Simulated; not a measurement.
# V_B in BP (F-43m), charge −1, part 2 of 2

One charge state (−1) of a vacancy in BP (F-43m), run in a cell of 54 host atoms with 1 B taken out.

Plane-wave PAW DFT, r2SCAN; relaxation and single points of a defect supercell at fixed charge in a uniform background.

So far: Set-up; Geometry, r2SCAN.

### Step 3. Single point on the relaxed structure

Level of this step: plane-wave PAW DFT, r2SCAN; single point of a charged defect supercell on the structure relaxed with r2SCAN.

This run also reports how far each state near the gap is spread, and the spin density at the nuclei.

The input, qm1_M2.point/input.yaml:

```yaml
crystal:
  checkpoint: "../qm1_M2.relax.run"
  host: checkpoint
total_charge: -1
basis:
  ecutwfc: 500
  xc_grid: 2
hamiltonian:
  xc: r2scan
kpoints:
  mp_grid: { grid: [2, 2, 2], shift: [0.5, 0.5, 0.5] }
magnetization:
  spin_polarized: true
  initial_magnetization: 2
  spin_locking: { lock_magnetization: hard }
scf:
  occupations: { method: fixed }
  max_iter: 80
output:
  forces: true
  eigenvalues: true
  charged_corrections:
    epsilon: 9.31
    static_epsilon: 9.42
    defect_position: [0.666667, 0.333333, 0.666667]
  eigenstates: { localisation: true }
  populations: true
  efg: {}
  band_densities: [{ bands: [v1, v1] }, { bands: [c1, c1] }]
  write_density: true
  write_potential: true
  volumetric_format: npy
checkpoint:
  read: "../qm1_M2.relax.run"
  write: "../qm1_M2.point.run"
  compress: false
  write_wavefunctions: false
  write_every: 100000
```

Started as:

```sh
dft run input.yaml --threads 4 --pin off --max-ram 7536MiB --backend cpu --events-out ev --progress --plain --runs-dir out
```

Numbers of over 12 decimals in the logs are rounded to 6 here.

Log:

```text
[...]
crystal.checkpoint: the structure is that of <dir>, a `relax` run, at its step 5: its result, under r2scan at a charge of -1 e; 53 atoms read, 0 with a starting moment; crystal.structure_sha256 for this input is
[...]
Crystal: 53 atoms, lattice volume = 630.197 Å³
Basis set: ecut = 500 eV, 16049 PW (Γ), exchange–correlation on 144×144×144 points (8 copies of the dense FFT grid, shifted against one another)
Bands: 161, of which v1, the nominal top of the filled ones, is band 107 counted from 1 (106 counted from 0)
Symmetry: 1 space group operations
[...]
k-points: 4 of 8 (time reversal used)
[...]
Stability of the state it starts from, as read at its close in the collinear treatment: not read, because the mixer in use, unlike msr1, does not test its closes by its own steps (another_mixer); its run was given moments
Starting moments: Σ|m| = 2 μB on 53 of 53 sites; this step starts from the density that it was given
[...]
SCF iter   1: F=—  HF=-24580.324708 eV  |F-HF|=—  |Δ(HF+E_count)|=         —  Δρ=4.66e-7 (↑4.61e-7 ↓4.66e-7)  dr2=5.09e-9  dr2_τ=1.95e-11  dr2_m=4.18e-12  M=2.000 μB ∫|m|=2.086 μB  β_m=1.20  ethr=7.57e-12  ⟨swp⟩=3.5  Hψ=3050  notcnv=0
[...]
SCF iter   2: F=-24580.324708 eV  HF=-24580.324708 eV  |F-HF|=1.18e-9  |Δ(HF+E_count)|=  8.84e-10  Δρ=3.55e-7 (↑3.53e-7 ↓3.55e-7)  dr2=2.84e-9  dr2_τ=1.11e-11  dr2_m=9.05e-13  M=2.000 μB ∫|m|=2.086 μB  ethr=2.38e-12  ⟨swp⟩=8.0  Hψ=5151  notcnv=0
SCF 1 converged in 2 iterations: F = -24580.324708 eV  dr2 = 2.84e-9
[...]
this state was not tested for a lower state beside it, because the mixer in use, unlike msr1, does not test its closes by its own steps (another_mixer; see scf.mixing.algorithm and scf.lower_state_search)
SCF converged after 2 iterations
Magnetization: 2.0000 μB (108.0000 up, 106.0000 down)
Absolute magnetization: 2.0881 μB (∫|ρ↑−ρ↓|, with the PAW one-centre terms)
[...]
Per-site moments (μB) at R_I (Å): [(-0.000128684, 0.810900), (0.023409, 0.810658), (-0.000166721, 0.810821), [... 50 left out ...]
Free energy (F): -24580.324708 eV
[...]
Internal energy: -24580.324708 eV  (E = F + TS)
E sigma→0 (E₀):  -24580.324708 eV
Fermi energy:    9.628816 (↑ 9.626482, ↓ 9.628816) eV
[...]
--- Forces (eV/Å), atoms counted from 1 ---
  atom   1  B      0.00109502     0.00013375     0.00111476
  atom   2  P      0.00365994    -0.00313604    -0.00235861
  [... 2 atoms left out ...]
  atom   5  B     -0.00252734     0.00442784     0.00122794
  [... 3 atoms left out ...]
  atom   9  B     -0.00195249     0.00318047     0.00277615
  [... 12 atoms left out ...]
  atom  22  P     -0.00450161    -0.00752654    -0.00348090
  [... 1 atom left out ...]
  atom  24  P      0.00164903     0.00051495    -0.00166927
  [... 3 atoms left out ...]
  atom  28  P     -0.00071971     0.00015889    -0.00025077
  atom  29  B     -0.00078342    -0.00089952     0.00169489
  [... 7 atoms left out ...]
  atom  37  B      0.00212152    -0.00098444     0.00181627
  [... 2 atoms left out ...]
  atom  40  P      0.00612114    -0.00337130    -0.00382644
  atom  41  B      0.00296173     0.00341766     0.00653979
  [... 3 atoms left out ...]
  atom  45  B      0.00732288     0.00585772    -0.00188658
  [... 8 atoms left out ...]
  max |Σ_I F_I| component: 1.05e-3 eV/Å
--- PAW observables at the nuclei: V_zz in 10²¹ V/m², potentials from the cell's mean, atoms counted from 1 ---
  [... 8 lines on atoms farther from the defect left out ...]
  atom   5  B  V_zz =    -0.197578   η = 0.2381   by run symmetry: allowed
            electrostatic potential = -325.661386 V   contact ρ = 484.777279 e/Å³   contact ρ_s (e/Å³): all electrons +0.009347, valence +0.026253
  [... 6 lines on atoms farther from the defect left out ...]
  atom   9  B  V_zz =    -0.197206   η = 0.2404   by run symmetry: allowed
[...]
atom  22  P  V_zz =    -1.628541   η = 0.0038   by run symmetry: allowed
[...]
atom  24  P  V_zz =    -2.016919   η = 0.0440   by run symmetry: allowed
[...]
atom  28  P  V_zz =    -2.017194   η = 0.0446   by run symmetry: allowed
[...]
atom  29  B  V_zz =    -0.201130   η = 0.3341   by run symmetry: allowed
[...]
atom  37  B  V_zz =    -0.196809   η = 0.2355   by run symmetry: allowed
[...]
atom  40  P  V_zz =    -2.006877   η = 0.0474   by run symmetry: allowed
[...]
atom  41  B  V_zz =    -0.200309   η = 0.3173   by run symmetry: allowed
[...]
atom  45  B  V_zz =    -0.199138   η = 0.3271   by run symmetry: allowed
[...]
--- Charged-cell corrections in eV (Makov–Payne, q = -1.000 e, ε = 9.310 of the electrons, 9.420 with the ions) ---
[...]
E_corr1          = +0.260527  (monopole, q²α_M/2εL)
  F Makov-Payne    = n/a  (the rows are of the electrons' constant alone; dft place-levels tells what screens the charge)
[...]
--- Band table (eV; the first three rows and the last of 8) ---
[...]
[... further k-points left out ...]
--- Löwdin populations: 53 sites ---
  site symbol       q [e]    m [muB]
     0      B      3.6951    -0.0005
     1      P      4.2504     0.0410
  [... 2 atoms left out ...]
     4      B      3.6916     0.0186
  [... 3 atoms left out ...]
     8      B      3.6916     0.0187
  [... 12 atoms left out ...]
    21      P      4.5466     0.3664
  [... 1 atom left out ...]
    23      P      4.5559     0.3597
  [... 3 atoms left out ...]
    27      P      4.5559     0.3599
    28      B      3.6931     0.0171
  [... 7 atoms left out ...]
    36      B      3.6916     0.0188
  [... 2 atoms left out ...]
    39      P      4.5553     0.3605
    40      B      3.6932     0.0171
  [... 3 atoms left out ...]
    44      B      3.6931     0.0171
  [... 8 atoms left out ...]
  spilling = 0.008615 (of n_electrons = 214.000000)
--- Band densities, each state counted as filled ---
  window                                       electrons  max residual (eV)  cut levels
  bands: [v1, v1]                    1.000000 + 1.000000             1.1e-5           2
  bands: [c1, c1]                    1.000000 + 1.000000             1.1e-5           2
```

Elapsed: 50 s, on 4 threads of Arm Neoverse V2, shared host; peak memory 2.9 GiB; 3.3 min of CPU time.

From eigenstates.tsv, first k-point; energies on the run's zero. The participation number counts the atoms that a state is spread over, of 53; bands count from 0.

```tsv
spin	band	energy (eV)	occupation	participation	largest share on	share
down	100	7.782	1.00	44.0	P22	0.04
down	101	7.782	1.00	44.0	P22	0.04
down	102	7.853	1.00	46.2	P47	0.03
down	103	8.523	1.00	45.1	P24	0.04
down	104	8.524	1.00	45.1	B1	0.03
down	105	9.629	1.00	6.4	P22	0.37
down	106	10.241	0.00	8.6	P24	0.25
down	107	10.241	0.00	8.6	P40	0.30
down	108	10.987	0.00	50.6	P40	0.03
down	109	10.987	0.00	50.6	P28	0.03
down	110	11.001	0.00	50.1	P14	0.03
up	102	7.790	1.00	43.2	P22	0.04
up	103	8.419	1.00	40.5	P24	0.06
up	104	8.419	1.00	40.5	P28	0.06
up	105	9.009	1.00	7.2	P22	0.34
up	106	9.626	1.00	9.8	P28	0.21
up	107	9.627	1.00	9.8	P40	0.27
up	108	10.937	0.00	51.6	P8	0.03
up	109	10.937	0.00	51.6	P49	0.03
up	110	10.958	0.00	50.7	P14	0.03
up	111	11.231	0.00	47.2	P38	0.03
up	112	11.231	0.00	47.2	P26	0.03
```

Under r2SCAN at the first k-point of a 2×2×2 shifted mesh, the highest filled state is spin down, spread over 6 of 53 atoms, and the lowest empty one, 0.61 eV above it, is spin down, spread over 9 of 53 atoms.

Löwdin populations of the atoms near the centre, and their excess over far atoms of the same element, which can also hold differences between inequivalent host sites (the log counts sites from 0):

```tsv
atom	distance from the centre (Å)	electrons	excess
P24	1.96	4.556	0.301
P40	1.96	4.555	0.301
P28	1.96	4.556	0.301
P22	1.96	4.547	0.292
B5	3.20	3.692	-0.005
B41	3.20	3.693	-0.004
B29	3.20	3.693	-0.004
B37	3.20	3.692	-0.005
```

The largest moments in the atoms' spheres: P40 0.13, P28 0.13, P24 0.13, P22 0.13, P4 0.02, P34 0.02 μB.

Contact couplings A = (2/3) μ0 ge μB gN μN ρs / (2S h), for each element's most abundant magnetic isotope:

```tsv
atom	isotope	distance from the centre (Å)	contact spin density (e/Å³)	A (MHz)
P24	31P	1.96	2.05	274.5
P28	31P	1.96	2.04	274.1
P40	31P	1.96	2.04	274.1
P22	31P	1.96	1.93	259.0
P4	31P	4.94	0.211	28.3
P20	31P	4.94	0.210	28.2
P34	31P	4.94	0.210	28.2
P16	31P	4.94	0.145	19.4
P2	31P	4.94	0.145	19.4
P32	31P	4.94	0.144	19.4
```

Spin density in the ac plane at fractional y = 0.333, through the centre, with atoms of B within 0.45 Å of it.

Ten even steps from '_' (0.00 e/Å³) to '@' (0.12 e/Å³), each cell a mean:
```
____________________....______________________________
______________________________________________________
__________________________..::----..__________________
__________________________..++%%%%++..________________
__________________________..--**%%**--..______________
____________________________..::----::..______________
____________________________....__________..__________
__....______....__________..::::..______..::::..______
____..............________..++**==..____::++**--______
______............__________--%%%%==..__::**@@**..____
________..____________________--##**::....==##**::____
..______________________________::--::..__..----..____
..____________________________________________________
____________________________________________________..
__________________________________________________....
______________________________________________________
__........____________________......__________________
__........____________________........________________
______....______________________....__________________
____________....______________......__________________
____________......____________......__________________
____________......______________......________________
______________....________________....________________
__________________________..__________________________
```
Columns run along a (9.6 Å), rows up along c (9.6 Å). Atoms in or near the plane, at fractional coordinates: B at (0.00, 0.00), B at (0.00, 0.34), B at (0.00, 0.67), B at (0.34, 0.00), B at (0.33, 0.33), B at (0.34, 0.67), B at (0.67, 0.00), B at (0.67, 0.34).

Electrostatic potential energy in the ac plane at fractional y = 0.333, through the centre, with atoms of B within 0.45 Å of it. With pseudopotentials it is smooth inside the atoms' cores, unlike the true potential.

Values in eV, 13 rows by 16 columns, each cell a mean:
```
-29  -5   0  -7  -3 -25 -16   3  -6  -2 -17 -25   2  -4  -5  -8
  7   8   3 -18 -12   6   8   7 -10 -17   3   8   8  -4 -21  -3
  9  11  11   5   1   7  11  12   9   4   7  12  12  10   3   2
-12   9  11   8 -13 -21   4  11  12  13  13  13  12  11   4 -23
-40  -5   3   1  -8 -39 -20   5   2   8  13  13  10   3   2 -20
  1   5   0 -21  -8   2   2   4 -15 -14   7  13  10  -7 -20  -1
  9  11   9  -1  -4   6  11  11   4  -5   4  12  12   8  -4   0
  0  11  11   8  -5  -5   9  12  10   0 -10   6  12  11   5 -10
-41  -1   7   6 -16 -45 -14   7   6  -3 -41 -28   5   6   4 -31
-11   0  -2 -16  -4  -8  -6   2 -14  -9  -4 -10   3  -8 -14  -1
  9  10   7 -10 -10   6  10   9  -4 -14   2  10  10   2 -14  -3
  7  11  11   8   1   4  11  12  10   3   2   9  12  11   5   0
-29   5   9   8 -18 -37  -5   9   9  -6 -38 -16   8   9   4 -32
```
Columns run along a (9.6 Å; values clipped at the 3rd and 97th percentile), rows up along c (9.6 Å). Atoms in or near the plane, at fractional coordinates: B at (0.00, 0.00), B at (0.00, 0.34), B at (0.00, 0.67), B at (0.34, 0.00), B at (0.33, 0.33), B at (0.34, 0.67), B at (0.67, 0.00), B at (0.67, 0.34).

Valence density in the ac plane at fractional y = 0.333, through the centre, with atoms of B within 0.45 Å of it. It is the smooth field of the valence electrons, not physical close to the nuclei.

Values in e/Å³, 13 rows by 16 columns, each cell a mean:
```
0.59 0.69 0.61 0.57 0.70 0.62 0.67 0.64 0.55 0.66 0.68 0.63 0.66 0.58 0.61 0.72
0.33 0.29 0.46 0.58 0.61 0.41 0.28 0.40 0.59 0.63 0.50 0.30 0.33 0.53 0.59 0.57
0.27 0.09 0.14 0.41 0.66 0.39 0.13 0.10 0.24 0.40 0.33 0.14 0.08 0.20 0.54 0.62
0.51 0.23 0.14 0.28 0.62 0.59 0.32 0.15 0.12 0.12 0.13 0.10 0.11 0.16 0.39 0.67
0.56 0.66 0.50 0.50 0.68 0.55 0.68 0.55 0.44 0.28 0.12 0.11 0.25 0.43 0.56 0.69
0.45 0.44 0.58 0.60 0.64 0.50 0.43 0.53 0.61 0.58 0.31 0.12 0.23 0.55 0.63 0.61
0.25 0.12 0.21 0.50 0.64 0.35 0.14 0.16 0.38 0.65 0.48 0.15 0.09 0.29 0.61 0.57
0.44 0.15 0.11 0.29 0.66 0.56 0.22 0.10 0.20 0.56 0.67 0.31 0.11 0.14 0.41 0.71
0.53 0.54 0.34 0.39 0.63 0.50 0.59 0.39 0.35 0.57 0.55 0.58 0.45 0.33 0.47 0.63
0.55 0.59 0.65 0.60 0.68 0.60 0.57 0.64 0.61 0.66 0.64 0.55 0.61 0.64 0.62 0.68
0.26 0.18 0.33 0.56 0.61 0.35 0.18 0.25 0.49 0.63 0.47 0.21 0.20 0.40 0.60 0.55
0.33 0.10 0.11 0.33 0.66 0.47 0.16 0.09 0.23 0.59 0.59 0.23 0.08 0.15 0.46 0.68
0.53 0.37 0.22 0.31 0.61 0.54 0.47 0.25 0.26 0.54 0.58 0.51 0.29 0.22 0.41 0.63
```
Columns run along a (9.6 Å), rows up along c (9.6 Å). Atoms in or near the plane, at fractional coordinates: B at (0.00, 0.00), B at (0.00, 0.34), B at (0.00, 0.67), B at (0.34, 0.00), B at (0.33, 0.33), B at (0.34, 0.67), B at (0.67, 0.00), B at (0.67, 0.34).

From the caveats of place-levels on the r2SCAN run of this state at a 2×2×2 shifted mesh, each cut to its opening words:

- charge −1 (2 μB): it parts from the run at its places by a charge that spreads by about 1.7 Å along one vector (1.4 Å or more is wide), by its potential at epsilon 9.31, taken [...]
- charge −1 (2 μB): its alignment with the host at atomic sites is doubtful: the mean over the far sites moves by +0.0662 eV from their farther parts to their nearer, more than [...]
- charge −1 (2 μB): flagged: stability check not made

### Step 4. What came out

| Quantity | Value |
| --- | --- |
| charge | −1 |
| total moment | 2.00 μB, locked in the input |
| energy gained in the first finished relaxation of this state as set up | 1.38 eV, from the randomly displaced start |
| largest displacement from the ideal sites | 0.01 Å |
| atoms nearest to the centre | P 1.96, P 1.96, P 1.96, P 1.96, B 3.20, B 3.20, B 3.20, B 3.20, B 3.20, B 3.20, B 3.20, B 3.20, B 3.20, B 3.20 Å |
| correction by place-levels, image charge and alignment (r2SCAN) | 0.44 eV |
| highest filled state at the first k-point | spin down, spread over 6 of 53 atoms |
| lowest empty state at the first k-point | 0.61 eV above it, spin down, spread over 9 of 53 atoms |
| largest contact hyperfine coupling | 274 MHz (31P, P24) |

At charge −1 the cell relaxes by 1.38 eV from its start (a figure that depends in part on that start) in its first finished relaxation; after the last one (r2SCAN) atoms stand up to 0.01 Å from the ideal sites; at the first k-point the highest filled state is spread over 6 of 53 atoms and the lowest empty one lies 0.61 eV above it. place-levels (r2SCAN) holds charge −1 at 2 μB (lowest) and 0 μB (0.19 eV over the lowest), and puts (0/−1) at 0.71 eV and (−1/−3) at 1.44 eV (with band filling) above the valence top, with a gap of 1.41 eV. The energy fell by 1.377 eV from the randomly displaced start; against the sites as typed, B5 ends farthest off, by 0.01 Å, once the mean shift is taken out. Against a neutral run at the same places, place-levels reads the difference in charge as wide (1.73 Å where it is widest against the cell, wide from 1.36 Å); the carrier so read can be that of either run. What this leaves open: r2SCAN makes the gap too small and tends to spread out bound carriers.

[Logs are printed without paths, hosts, clocks, repeated set-up lines and the standing remarks that a program may print on its own settings, such as how far it seeks lower states.]

[Hosts, paths, dates, database ids (printed as entryN), source tags and the programs' standing remarks are cut or masked in the printed files.]

[A defect's name tells the site on which it was built; relaxed atoms can leave that site.]

[For some hosts the program warned that the k-mesh of the response run may be too coarse for force constants and the static dielectric constant; such warnings are not shown here.]
